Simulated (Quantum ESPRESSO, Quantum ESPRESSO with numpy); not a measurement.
## MgSe: |S| of electrons against n = N_ionised, fitted and tested on a withheld row

The database entry behind the starting cell differs from later determinations by our own check (0.1 to 0.3 % short, probably kX units), so it need not match the best structure at ambient conditions.

System: MgSe, 1 Mg and 1 Se in the cell, space group Fm-3m. Cell as run: a = 3.854, b = 3.854, c = 3.854 Å, angles 60.0, 60.0, 60.0°, 2 atoms. From the study “What limits the mobility in MgSe”.

Method: DFT PBEsol, scalar-relativistic, plane waves, PseudoDojo norm-conserving pseudopotentials (Quantum ESPRESSO 7.5). Settings shared by all rows: cutoff 86 Ry, fixed occupations. The continuum model cannot tell whether a carrier traps itself on a few atoms, as holes do in many halides and oxides. Two models stand side by side: the polaron model dresses the carrier and counts polar modes alone, while the relaxation-time model keeps the bare mass and adds acoustic and impurity scattering, so their mobilities need not agree. Hellwarth's formula also reads low where kT is well under the phonon energy, by about 3kT/2ħω. These are closed-form models on parabolic, isotropic bands, good for trends.

Parabolic valleys; elastic rates added, polar scattering with in-scattering (Rode's ladder).

The table, with one value held back:

```
n = N_ionised (cm⁻³)  |S| of electrons (μV/K)
            1.000e15                      988
            1.000e16                      790
            1.000e17                      594
            1.000e18                        ?
            1.000e19                      226
            1.000e20                       86
```

Fit the rows given and predict the |S| of electrons at n = N_ionised = 1.000e18 cm⁻³.

**Law.** For a non-degenerate semiconductor the Seebeck coefficient moves by (k/e) ln 10 = 198 μV/K for each decade of carriers, a straight line in log10 n. Only rows with |S| over 200 μV/K (a picked bound, near the onset of degeneracy) and past any maximum of |S| are used. In symbols, S = c0 + c1 log10 n, with |S| of electrons in μV/K.

**Fit.** Least squares on 4 rows: the means are 16.75 for log10 n and 649.5 for the value; the sums about the means are Sxx = 8.75 and Sxy = -1664.5. So c1 = Sxy/Sxx = -190.23 and c0 = 649.5 − c1 × 16.75 = 3835.83.

```
n = N_ionised (cm⁻³)  log10 n  computed    fit  computed − fit
            1.000e15       15       988  982.4             5.6
            1.000e16       16       790  792.2            -2.2
            1.000e17       17       594  601.9            -7.9
            1.000e19       19       226  221.5             4.5
```

The slope is -190 μV/K a decade, 96 % of the non-degenerate 198.

**Prediction.** At n = N_ionised = 1.000e18 cm⁻³, log10 n = 18, so the law predicts 411.7 μV/K. The computed value is 405 μV/K, 6.7 below the prediction (1.6 % of it). The row lies between fitted rows, so this is an interpolation. The miss is about equal to the rms residual of the fit, 5.5.

Wall times in the study that this comes from, which may hold more runs than are used here (PBEsol, MgSe, 2 atoms, cutoff 86 Ry), on shared hosts:

| program | run | k-mesh | dense mesh | hardware | runs | wall time |
| --- | --- | --- | --- | --- | --- | --- |
| Quantum ESPRESSO's pw.x | SCF | 6×6×6 | – | 4 MPI ranks of Intel Xeon 6975P-C (Granite Rapids) | 1 | 2.8 s |
| Quantum ESPRESSO's pw.x | SCF | 8×8×8 | – | 4 MPI ranks of Intel Xeon 6975P-C (Granite Rapids) | 7 | 5 to 8.7 s each |
| Quantum ESPRESSO's pw.x | states at fixed density | 20×20×20 | 20×20×20 | 4 MPI ranks of Intel Xeon 6975P-C (Granite Rapids) | 1 | 22 s |
| Quantum ESPRESSO's pw.x | bands at fixed density | – | – | 4 MPI ranks of Intel Xeon 6975P-C (Granite Rapids) | 7 | 1.3 to 14 s each |
| Quantum ESPRESSO's ph.x | phonons by linear response | 8×8×8 | – | 4 MPI ranks of Intel Xeon 6975P-C (Granite Rapids) | 1 | 1.7 min |
| Quantum ESPRESSO's dynmat.x | zone-centre modes, IR and Raman | 8×8×8 | – | 1 thread of Intel Xeon 6975P-C (Granite Rapids) | 2 | 0.63 to 0.65 s each |

Each time is that of one step. Some steps read the files of earlier runs, which need not all be listed here.

[Launcher and loader lines and one remark on files are left out of these logs.]

[Logs are printed without paths, hosts, clocks, repeated set-up lines and the standing remarks that a program may print on its own settings, such as how far it seeks lower states.]

[Hosts, paths, dates, database ids (printed as entryN), source tags and the programs' standing remarks are cut or masked in the printed files.]
